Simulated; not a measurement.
## TiSi2 (Zhiqinite, Fddd): pressure against volume, fitted and tested on a withheld row

The database entry behind the starting cell is an old determination (1939), so it need not match the best structure at ambient conditions.

System: TiSi2 (Zhiqinite, Fddd), 4 Si and 2 Ti in the cell. From the study “Phonons of TiSi2 (Zhiqinite, Fddd) against volume”.

Method: DFT LDA, scalar-relativistic, plane waves, PAW; PAW set soft_1. Settings shared by all rows: cutoff 420 eV. The PAW files were made for PBE; the program adapts parts of them to the functional of the run, but their partial waves stay those of PBE, an approximation that was not tested in this session. Only the zone centre was solved, so an instability at another wavevector cannot show here.

Each row is one cell with its response, relaxed at fixed volume as far as symmetry leaves anything free; energies are extrapolated to zero smearing, and E0 is that at rest; shape and atoms are relaxed in each cell where symmetry leaves them free; all runs use 12×12×12 k points and Methfessel-Paxton smearing of 0.2 eV.

Results; the value marked ? is withheld:

| volume (Å³/atom) | pressure (GPa) |
| --- | --- |
| 12.147 | 20.79 |
| 12.417 | 15.70 |
| 12.687 | 11.13 |
| 12.957 | 7.02 |
| 13.227 | ? |
| 13.362 | 1.62 |
| 13.497 | 0.00 |
| 13.767 | -2.98 |
| 14.037 | -5.67 |
| 14.307 | -8.07 |

**Question.** Fit the rows given and predict the pressure at volume = 13.227 Å³/atom.

**Law.** The bulk modulus is B = −dP/d ln V, and it changes with volume, so the pressure is fitted as a parabola in u = ln(V/13.362). In symbols, P = c0 + c1 u + c2 u², with pressure in GPa.

**Fit.** Least squares on 9 rows gives c0 = 1.6003, c1 = -165.837 and c2 = 366.008.

```
volume (Å³/atom)          u  computed     fit  computed − fit
          12.147  -0.095333     20.79  20.736           0.054
          12.417  -0.073348     15.70  15.733          -0.033
          12.687  -0.051837     11.13  11.180          -0.050
          12.957  -0.030779      7.02   7.051          -0.031
          13.362          0      1.62   1.600           0.020
          13.497   0.010053      0.00  -0.030           0.030
          13.767    0.02986     -2.98  -3.025           0.045
          14.037   0.049282     -5.67  -5.684           0.014
          14.307   0.068334     -8.07  -8.023          -0.047
```

At V = 13.362, where u = 0, the slope gives B = −dP/d ln V = 166 GPa. The fit crosses zero pressure at u = 0.00986, V = 13.49 Å³/atom.

**Prediction.** At volume = 13.227 Å³/atom, u = -0.010155, so the law predicts 3.322 GPa. The computed value is 3.32 GPa, within one unit of its last digit of the prediction. The row lies between fitted rows, so this is an interpolation. The miss is of the size of the rounding of the printed values.

Wall times in the study that this comes from, which may hold more runs than are used here (LDA, TiSi2, 6 atoms, cutoff 420 eV), all on 8 threads of Arm Neoverse V2, shared host:

| run | k-mesh | runs | wall time |
| --- | --- | --- | --- |
| cell relaxation | 10×10×10 | 1 | 15 s |
| cell relaxation | 12×12×12 | 10 | 16 to 23 s each |
| DFPT phonons | 12×12×12 | 10 | 75 to 93 s each |

[Logs are printed without paths, hosts, clocks, repeated set-up lines and the standing remarks that a program may print on its own settings, such as how far it seeks lower states.]

[Hosts, paths, dates, database ids (printed as entryN), source tags and the programs' standing remarks are cut or masked in the printed files.]
